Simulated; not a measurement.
**Magnetic state of K2NiF4 from several starts**

Does K2NiF4 prefer parallel or opposed moments?

Method: PBEsol with U = 6 eV on Ni d; plane-wave spin-polarised DFT, collinear, default PAW files, self-consistent single point.

## 1. Starting point

The structure is tetragonal, space group I4/mmm (No. 139). The conventional cell has a = 4.006 Å, b = 4.006 Å, c = 13.076 Å, α = 90.00°, β = 90.00°, γ = 90.00°. Nearest to K lie 9 F at 2.63 to 2.83 Å. Nearest to Ni lie 6 F at 1.97 to 2.00 Å. Nearest to F lie 1 Ni at 1.97 Å and 5 K at 2.63 to 2.83 Å. Nearest to F lie 2 Ni at 2.00 Å and 4 K at 2.79 Å. Farther neighbours and most contacts between anions are not listed.

## 2. Start 1: ferro +

The first start has every moment pointing the same way.

The input, input.yaml:

```yaml
crystal:
  lattice:
    - [-2.003, 2.003, 6.538]
    - [2.003, -2.003, 6.538]
    - [2.003, 2.003, -6.538]
  atoms:
    - { symbol: K, position: [0.352, 0.352, 0.0] }
    - { symbol: K, position: [0.648, 0.648, 0.0] }
    - { symbol: Ni, position: [0.0, 0.0, 0.0], spin: 2.0 }
    - { symbol: F, position: [0.151, 0.151, 0.0] }
    - { symbol: F, position: [0.849, 0.849, 0.0] }
    - { symbol: F, position: [0.0, 0.5, 0.5] }
    - { symbol: F, position: [0.5, 0.0, 0.5] }
magnetization:
  spin_polarized: true
kpoints:
  mp_grid: { grid: [12, 12, 12] }
hamiltonian:
  xc: pbesol
  hubbard:
    sites: [{ species: Ni, l: d, u_eff: 6.0 }]
    projectors: ortho-atomic
scf:
  occupations: { method: fermi_dirac, width: 0.1 }
checkpoint:
  write: ground.run
  compress: false
  write_wavefunctions: false
  write_every: 100000
```

On the command line:

```
> dft run input.yaml --threads 8 --pin off --max-ram 15360MiB --backend cpu --events-out ev --progress --plain --runs-dir out
```

Numbers of over 12 decimals in the logs are rounded to 6 here.

The program printed:

```text
basis.fft_grid_basis auto: the FFT boxes are laid along the combinations [[1, 0, 1], [0, 1, 1], [0, 0, 1]] of the cell's own vectors, 4.006, 4.006 and 7.125 Å long. The dense box has 27×27×48 points. Along the cell's own vectors, as sized, it would have 48×48×48, 3.16 times as many. Of the 16 symmetry operations that the crystal satisfies within crystal.symmetry.tolerance (time reversal apart; of a slab, those that k [...]
Engine: dft, x86_64-unknown-linux-gnu
Pseudopotentials: kind: paw
Pseudopotential: K, paw, valence charge 9, recommended cutoff 420 eV (normal), K.paw
Pseudopotential: Ni, paw, valence charge 18, recommended cutoff 420 eV (normal), Ni.paw
Pseudopotential: F, paw, valence charge 7, recommended cutoff 420 eV (normal), F.paw
Functional definition: PBEsol
  exchange = pbesol_x
  correlation = pbesol_c
Crystal: 7 atoms, lattice volume = 104.922 Å³
Basis set: ecut = 420 eV, 2041 PW (Γ), FFT grids on a1+a3, a2+a3, a3
Bands: 40, of which v1, the nominal top of the filled ones, is band 32 counted from 1 (31 counted from 0)
Symmetry: 16 space group operations
Space group: I4/mmm (ITA 139), of the structure as read, at distance tolerance 4.7e-5 Å
Magnetic group: BNS 139.531 (UNI 1191), of the structure as read, at distance tolerance 4.7e-5 Å
k-points: 163 of 1728
Non-local potential: K, projectors of the file, l = 0: 3, l = 1: 2, l = 2: 2
Non-local potential: Ni, projectors of the file, l = 0: 3, l = 1: 2, l = 2: 3, l = 3: 1
Non-local potential: F, projectors of the file, l = 0: 2, l = 1: 2, l = 2: 1
PAW form: soft (Blöchl's): semilocal exchange-correlation on the pseudo side does not see the compensation charge
PAW frozen core: K, regenerated for the run's functional, and the local potential with it (the file was generated under x = pbe(κ = 0.804, μ = 0.219515), c = pbe(β = 0.066725))
PAW frozen core: Ni, regenerated for the run's functional, and the local potential with it (the file was generated under x = pbe(κ = 0.804, μ = 0.219515), c = pbe(β = 0.066725))
PAW frozen core: F, regenerated for the run's functional, and the local potential with it (the file was generated under x = pbe(κ = 0.804, μ = 0.219515), c = pbe(β = 0.066725))
PAW one-centre angular grid: K, 110 points (default); XC on 64 Gauss nodes
PAW one-centre angular grid: Ni, 590 points (default); XC on 64 Gauss nodes
PAW one-centre angular grid: F, 110 points (default); XC on 64 Gauss nodes
Initial density: superposition of atomic densities (chi_scale 0.1, normalization cell, long waves kept (reshape's long-wave potential 0.18 eV rms))
Starting moments: Σ|m| = 2 μB on 1 of 7 sites
Initial wavefunctions: pseudopotential atomic-orbital guess
Functional: x = pbesol(κ = 0.804, μ = 0.123457), c = pbesol(β = 0.046)
SCF iter   1: F=—  HF=-12063.633523 eV  |F-HF|=—  |Δ(HF+E_count)|=         —  Δρ=2.66e-1 (↑1.30e-1 ↓2.66e-1)  dr2=1.20e2  dr2_m=7.27e0  M=0.356 μB ∫|m|=0.365 μB  β_m=0.30  ethr=3.10e-3  ⟨swp⟩=8.4  Hψ=59503  notcnv=0
preconditioner: auto → Kerker (q_TF=auto, 2.513 Å⁻¹)  [metal: Δε(μ)=0.000 eV  Ē_g=14.758 eV  σ=0.100 eV  W_gap=0.00  n_scr=32 (ndim 8)  ℏωp=26.1 eV  f_vac=0.056  D(μ)=7.77/eV (n_scr^D=86)]
spin=Collinear: Kerker preconditioning applied to the charge; magnetization (m = ρ↑ − ρ↓) channel mixes plain (no charge-response kernel on spin).
SCF iter   2: F=—  HF=-12042.341984 eV  |F-HF|=—  |Δ(HF+E_count)|=    2.13e1  Δρ=4.75e-2 (↑3.13e-2 ↓4.75e-2)  dr2=5.26e0  dr2_m=2.35e-1  M=1.535 μB ∫|m|=1.542 μB  β_m=0.30  ethr=3.10e-3  ⟨swp⟩=4.0  Hψ=36225  notcnv=0  defer=744
SCF iter   3: F=—  HF=-12041.688825 eV  |F-HF|=—  |Δ(HF+E_count)|=   6.53e-1  Δρ=3.96e-2 (↑2.39e-2 ↓3.96e-2)  dr2=2.08e0  dr2_m=4.73e-1  M=1.895 μB ∫|m|=1.912 μB  β_m=1.00  ethr=3.10e-3  ⟨swp⟩=2.4  Hψ=25386  notcnv=0  defer=736
SCF iter   4: F=—  HF=-12041.830074 eV  |F-HF|=—  |Δ(HF+E_count)|=   1.41e-1  Δρ=1.60e-2 (↑1.37e-2 ↓1.60e-2)  dr2=7.00e-1  dr2_m=8.30e-2  M=1.999 μB ∫|m|=2.037 μB  β_m=1.00  ethr=3.10e-3  ⟨swp⟩=3.0  Hψ=26901  notcnv=0  defer=745
SCF iter   5: F=—  HF=-12042.374850 eV  |F-HF|=—  |Δ(HF+E_count)|=   5.45e-1  Δρ=1.06e-2 (↑6.23e-3 ↓1.06e-2)  dr2=3.12e-1  dr2_m=1.92e-2  M=2.000 μB ∫|m|=2.044 μB  β_m=1.00  ethr=1.09e-3  ⟨swp⟩=3.7  Hψ=26462  notcnv=0  defer=733
SCF iter   6: F=—  HF=-12042.694919 eV  |F-HF|=—  |Δ(HF+E_count)|=   3.20e-1  Δρ=7.61e-3 (↑5.67e-3 ↓7.61e-3)  dr2=2.66e-1  dr2_m=2.14e-3  M=2.000 μB ∫|m|=2.042 μB  β_m=0.30  ethr=4.88e-4  ⟨swp⟩=2.1  Hψ=15329  notcnv=0  defer=723
Mixer restart at iter 6: flushing history
spin-set hold released at iteration 6 (site moments contracting): the magnetisation degrees of freedom join the quasi-Newton model from the next iteration; the mixer history was flushed
SCF iter   7: F=—  HF=-12042.901262 eV  |F-HF|=—  |Δ(HF+E_count)|=   2.06e-1  Δρ=6.04e-3 (↑3.85e-3 ↓6.04e-3)  dr2=1.92e-1  dr2_m=3.01e-3  M=2.000 μB ∫|m|=2.042 μB  β_m=0.65  ethr=4.16e-4  ⟨swp⟩=1.0  Hψ=12926  notcnv=0  defer=723
SCF iter   8: F=—  HF=-12043.093554 eV  |F-HF|=—  |Δ(HF+E_count)|=   1.92e-1  Δρ=2.07e-3 (↑1.55e-3 ↓2.07e-3)  dr2=5.69e-2  dr2_m=6.80e-4  M=2.000 μB ∫|m|=2.038 μB  β_m=0.74  ethr=2.99e-4  ⟨swp⟩=2.7  Hψ=25587  notcnv=0  defer=732
SCF iter   9: F=—  HF=-12043.083521 eV  |F-HF|=—  |Δ(HF+E_count)|=   1.00e-2  Δρ=2.05e-3 (↑1.90e-3 ↓2.05e-3)  dr2=2.86e-2  dr2_m=4.32e-5  M=2.000 μB ∫|m|=2.035 μB  β_m=0.79  ethr=8.89e-5  ⟨swp⟩=2.0  Hψ=19462  notcnv=0  defer=741
[...]
SCF iter  15: F=—  HF=-12043.072225 eV  |F-HF|=—  |Δ(HF+E_count)|=   1.44e-5  Δρ=6.68e-5 (↑6.57e-5 ↓6.68e-5)  dr2=1.09e-5  dr2_m=1.93e-8  M=2.000 μB ∫|m|=2.036 μB  β_m=0.83  ethr=4.16e-8  ⟨swp⟩=2.0  Hψ=20920  notcnv=0  defer=767
SCF iter  16: F=—  HF=-12043.072225 eV  |F-HF|=—  |Δ(HF+E_count)|=   7.66e-7  Δρ=1.15e-5 (↑7.73e-6 ↓1.15e-5)  dr2=3.12e-7  dr2_m=9.56e-9  M=2.000 μB ∫|m|=2.036 μB  β_m=0.91  ethr=1.71e-8  ⟨swp⟩=2.0  Hψ=20797  notcnv=0  defer=761
iter 17 met the thresholds in force, and the SCF goes on: an eigenvalue changes by 1.21 meV, over its tolerance of 0.50 meV (output.eigenvalues, Limitations)
SCF iter  17: F=-12043.072225 eV  HF=-12043.072225 eV  |F-HF|=3.79e-8  |Δ(HF+E_count)|=   2.41e-7  Δρ=4.65e-6 (↑3.39e-6 ↓4.65e-6)  dr2=8.22e-8  dr2_m=1.01e-9  M=2.000 μB ∫|m|=2.036 μB  β_m=0.96  ethr=1.56e-10  ⟨swp⟩=2.6  Hψ=27345  notcnv=0
iter 18 met the thresholds in force, and the SCF goes on: an eigenvalue changes by 0.15 meV, over its tolerance of 0.06 meV (output.eigenvalues, Limitations)
SCF iter  18: F=-12043.072225 eV  HF=-12043.072225 eV  |F-HF|=4.01e-9  |Δ(HF+E_count)|=   6.90e-8  Δρ=9.59e-7 (↑6.61e-7 ↓9.59e-7)  dr2=1.67e-9  dr2_m=3.01e-10  M=2.000 μB ∫|m|=2.036 μB  β_m=1.00  ethr=1.28e-10  ⟨swp⟩=1.0  Hψ=33775  notcnv=0
Mixer restart at iter 18: flushing history
SCF iter  19: F=-12043.072225 eV  HF=-12043.072225 eV  |F-HF|=2.82e-9  |Δ(HF+E_count)|=   5.96e-9  Δρ=1.14e-6 (↑9.64e-7 ↓1.14e-6)  dr2=2.55e-9  dr2_m=4.70e-11  M=2.000 μB ∫|m|=2.036 μB  ethr=2.62e-12  ⟨swp⟩=1.0  Hψ=36994  notcnv=0
SCF 1 converged in 19 iterations: F = -12043.072225 eV  dr2 = 2.55e-9
  greatest PAW one-centre occupation: 1.002 electrons in one spin orbital (limit 2), on the Ni atom at site 2 (counted from 0), in its partial waves of l = 1
Symmetry: 8 space group operations
k-points: 242 of 1728
Initial density: read from a saved state, or passed on in memory by an earlier SCF of this step, an earlier step, the calling program or the single point that the run made first
Starting moments: Σ|m| = 2 μB on 1 of 7 sites; this step starts from the density that it was given
Initial wavefunctions: those read from a saved state, or passed on in memory by an earlier step or the calling program
iter 1 solved again at ethr=3.99e-12 eV; its pass at ethr=1.56e-6 eV (dr2=2.56e-9 eV) is discarded
SCF iter   1: F=—  HF=-12043.072225 eV  |F-HF|=—  |Δ(HF+E_count)|=         —  Δρ=1.14e-6 (↑9.64e-7 ↓1.14e-6)  dr2=2.56e-9  dr2_m=4.73e-11  M=2.000 μB ∫|m|=2.036 μB  ethr=3.99e-12  ⟨swp⟩=1.0  Hψ=97232  notcnv=0
preconditioner: auto → Resta (q_TF=auto, 2.513 Å⁻¹)  ε∞=3.5  [insulator: Δε(μ)=3.979 eV  Ē_g=17.272 eV  σ=0.100 eV  W_gap=1.00  n_scr=32 (ndim 8)  ℏωp=27.1 eV  f_vac=0.134  D(μ)=0.00/eV (n_scr^D=0)  ε∞_Penn≈3.5]
spin=Collinear: Resta preconditioning applied to the charge; magnetization (m = ρ↑ − ρ↓) channel mixes plain (no charge-response kernel on spin).
an SCF along what the orbitals of the run's state read of its open shells (or to have them read: on a GPU, or by another smearing), with 8 of the crystal's symmetry operations given up (242 k-points in place of 163), reached no lower state that the run goes on to. This is no proof of a minimum
SCF converged after 19 iterations
an eigenvalue changed by more than its tolerance at an iteration that met the thresholds in force, so the SCF went on 2 times, its first undamped step at iteration 18: the last check found none over its tolerance
Magnetization: 2.0000 μB (33.0000 up, 31.0000 down)
Absolute magnetization: 2.0345 μB (∫|ρ↑−ρ↓|, with the PAW one-centre terms)
Spin contamination: 0.0014 ħ² per cell (⟨S²⟩ above its minimum at these occupations)
Per-site moments (μB) at R_I (Å): [(0.000441968, 1.08416385), (0.000441968, 1.08416385), (1.739620, 0.81447135), (0.032796, 0.81447135), (0.032796, 0.814471), (0.051703, 0.826238), (0.051703, 0.826238)]
Free energy (F): -12043.072225 eV
Harris-Foulkes:  -12043.072225 eV  (|F-HF|=2.82e-9)
Internal energy: -12043.072225 eV  (E = F + TS)
E sigma→0 (E₀):  -12043.072225 eV
Fermi energy:    5.993942 eV
--- Per-component energies (eV) ---
  E_band       = -812.105253
  E_kinetic    = 1607.452738
  E_local      = -9554.129532  (includes V_loc(G=0)·N_el)
  E_nonlocal   = 966.176024
  E_hartree    = 3938.739228
  E_xc         = -664.230480
  E_vxc        = -840.031415  (∫ρ·V_xc dr)
  E_hubbard    = 0.647824  (on-site DFT+U / exact-exchange correction)
  E_vhub       = -23.359439  (the Hubbard potential's part of the band-sum identity)
  E_paw        = -3894.366206  (= ΣΔE_a)
  E_vpaw       = -845.695389  (= ΣTr[D̂ρ^β])
  E_aug_tail   = 0.008753  (compensation charges beyond the density's cutoff)
  E_ewald      = -4443.953403
  E_core_change = 0.582830  (= ΣΔE_core)
  E_smearing   = -0.000000  (= −TS)
  E_closure    = -0.000000  (closes the sum)
  Σ components = -12043.072225   (vs F -12043.072225, Δ=0.00e0)
Occupation matrices written to <dir>
```

The job ended after 30 s (8 threads of Intel Xeon at 2.70GHz, shared host; peak memory 3.4 GiB).

The column dr2 measures how far the density is from self-consistency, as an energy; F and HF (Harris–Foulkes) agree once it is small.

Site moment by atom:

```csv
atom,site moment (μB)
K1,0.00
K2,0.00
Ni3,1.74
F4,0.03
F5,0.03
F6,0.05
F7,0.05
```

The run ends ferromagnetic, with moments up to 1.74 μB.

## 3. Start 2: antiferro q=(0,0,1/2) +−

Wavevectors q are in fractions of the reciprocal vectors of the first cell as typed.

Now an order with opposed moments, at the same cutoff and smearing.

To compare like with like, the orbital state of the lowest run so far is carried over.

This order needs a doubled cell of 14 atoms.

The input, input.yaml:

```yaml
crystal:
  lattice:
    - [-2.003, 2.003, 6.538]
    - [2.003, -2.003, 6.538]
    - [4.006, 4.006, -13.076]
  atoms:
    - { symbol: K, position: [0.352, 0.352, 0.0] }
    - { symbol: K, position: [0.352, 0.352, 0.5] }
    - { symbol: K, position: [0.648, 0.648, 0.0] }
    - { symbol: K, position: [0.648, 0.648, 0.5] }
    - { symbol: Ni, position: [0.0, 0.0, 0.0], spin: 2.0 }
    - { symbol: Ni, position: [0.0, 0.0, 0.5], spin: -2.0 }
    - { symbol: F, position: [0.151, 0.151, 0.0] }
    - { symbol: F, position: [0.151, 0.151, 0.5] }
    - { symbol: F, position: [0.849, 0.849, 0.0] }
    - { symbol: F, position: [0.849, 0.849, 0.5] }
    - { symbol: F, position: [0.0, 0.5, 0.25] }
    - { symbol: F, position: [0.0, 0.5, 0.75] }
    - { symbol: F, position: [0.5, 0.0, 0.25] }
    - { symbol: F, position: [0.5, 0.0, 0.75] }
magnetization:
  spin_polarized: true
kpoints:
  mp_grid: { grid: [12, 12, 6] }
hamiltonian:
  xc: pbesol
  hubbard:
    occupation_matrices:
      a2_more:
        matrix:
          - [0.9977, 0.0, 0.0, 0.0, 0.0]
          - [0.0, 0.998, 0.0, 0.0, 0.0]
          - [0.0, 0.0, 0.998, 0.0, 0.0]
          - [0.0, 0.0, 0.0, 0.9977, 0.0]
          - [0.0, 0.0, 0.0, 0.0, 0.998]
      a2_less:
        matrix:
          - [0.1292, 0.0, 0.0, 0.0, 0.0]
          - [0.0, 0.998, 0.0, 0.0, 0.0]
          - [0.0, 0.0, 0.998, 0.0, 0.0]
          - [0.0, 0.0, 0.0, 0.1015, 0.0]
          - [0.0, 0.0, 0.0, 0.0, 0.998]
    sites:
      - { site: 4, l: d, u_eff: 6.0, starting_ns: [{ spin: up, occupation_matrix: a2_more }, { spin: down, occupation_matrix: a2_less }] }
      - { site: 5, l: d, u_eff: 6.0, starting_ns: [{ spin: up, occupation_matrix: a2_less }, { spin: down, occupation_matrix: a2_more }] }
    projectors: ortho-atomic
scf:
  occupations: { method: fermi_dirac, width: 0.1 }
  lower_state_search: "off"
checkpoint:
  write: ground.run
  compress: false
  write_wavefunctions: false
  write_every: 100000
```

The program printed:

```text
[...]
Crystal: 14 atoms, lattice volume = 209.844 Å³
Basis set: ecut = 420 eV, 4087 PW (Γ), FFT grids on a1+a2+a3, a2, −a1+a2
Bands: 80, of which v1, the nominal top of the filled ones, is band 64 counted from 1 (63 counted from 0)
Symmetry: 8 space group operations
[...]
k-points: 154 of 864
[...]
Starting moments: Σ|m| = 4 μB on 2 of 14 sites
Starting magnetic order: antiferromagnet; a translation exchanges its spin sublattices: spin-degenerate at every k-point
[...]
SCF iter   1: F=—  HF=-24122.917445 eV  |F-HF|=—  |Δ(HF+E_count)|=         —  Δρ=2.05e-1 (↑2.05e-1 ↓2.05e-1)  dr2=2.30e2  dr2_m=1.35e1  M=0.000 μB ∫|m|=0.475 μB  β_m=0.30  ethr=3.10e-3  ⟨swp⟩=6.4  Hψ=49903  notcnv=0  defer=1088
[...]
SCF iter  15: F=-24086.247429 eV  HF=-24086.247429 eV  |F-HF|=2.18e-11  |Δ(HF+E_count)|=   9.41e-9  Δρ=1.89e-7 (↑1.89e-7 ↓1.89e-7)  dr2=2.30e-10  dr2_m=5.57e-13  M=0.000 μB ∫|m|=3.901 μB  ethr=2.87e-12  ⟨swp⟩=1.0  Hψ=32525  notcnv=0
SCF 1 converged in 15 iterations: F = -24086.247429 eV  dr2 = 2.30e-10
[...]
SCF converged after 15 iterations
[...]
Magnetization: 0.0000 μB (64.0000 up, 64.0000 down)
Absolute magnetization: 3.8991 μB (∫|ρ↑−ρ↓|, with the PAW one-centre terms)
[...]
Per-site moments (μB) at R_I (Å): [(0.000616246, 1.08416385), (-0.000616246, 1.08416385), (0.000616246, 1.08416385), (-0.000616246, 1.08416385), (1.714584, 0.81447135), (-1.714584, 0.81447135), (0.030017, 0.81447135), (-0.030017, 0.81447135), (0.030017, 0.814471), (-0.030017, 0.814471), (1.9811305591751672e-16, 0.826238), (-1.805207549484272e-16, 0.826238), (-1.637646534016792e-16, 0.826238), (1.715140927047583e-16, 0.826238)]
Free energy (F): -24086.247429 eV
[...]
Internal energy: -24086.247429 eV  (E = F + TS)
E sigma→0 (E₀):  -24086.247429 eV
Fermi energy:    5.954713 eV
[...]
--- Specified on-site occupations, and those of the state reported ---
  electrons in the specified blocks: 16.4282 specified, 16.4692 found
  site 5 (l=d) ↑: largest change of an orbital's occupation 0.0150; electrons 3.2247 specified, 3.2447 found; spectral distance 0.0156
  site 4 (l=d) ↓: largest change of an orbital's occupation 0.0150; electrons 3.2247 specified, 3.2447 found; spectral distance 0.0156
[...]
Occupation matrices written to <dir>
```

Elapsed: 36 s, on 8 threads; peak memory 3.7 GiB.

Site moment by atom:

```csv
atom,site moment (μB)
K1,0.00
K2,0.00
K3,0.00
K4,0.00
Ni5,1.71
Ni6,-1.71
F7,0.03
F8,-0.03
F9,0.03
F10,-0.03
F11,0.00
F12,0.00
F13,0.00
F14,0.00
```

The run ends antiferromagnetic, with moments up to 1.71 μB, 7.36 meV an atom below the first run in free energy.

(Continued in part 2 of 2.)

[Logs and program files are shortened in this print: banners, set-up blocks, solver, clock and traceback lines can be left out without a mark of their own.]

[Logs are printed without paths, hosts, clocks, repeated set-up lines and the standing remarks that a program may print on its own settings, such as how far it seeks lower states.]

[Hosts, paths, dates, database ids (printed as entryN), source tags and the programs' standing remarks are cut or masked in the printed files.]

[Where a cell is said to come from a database of computed structures, the database is the Materials Project.]
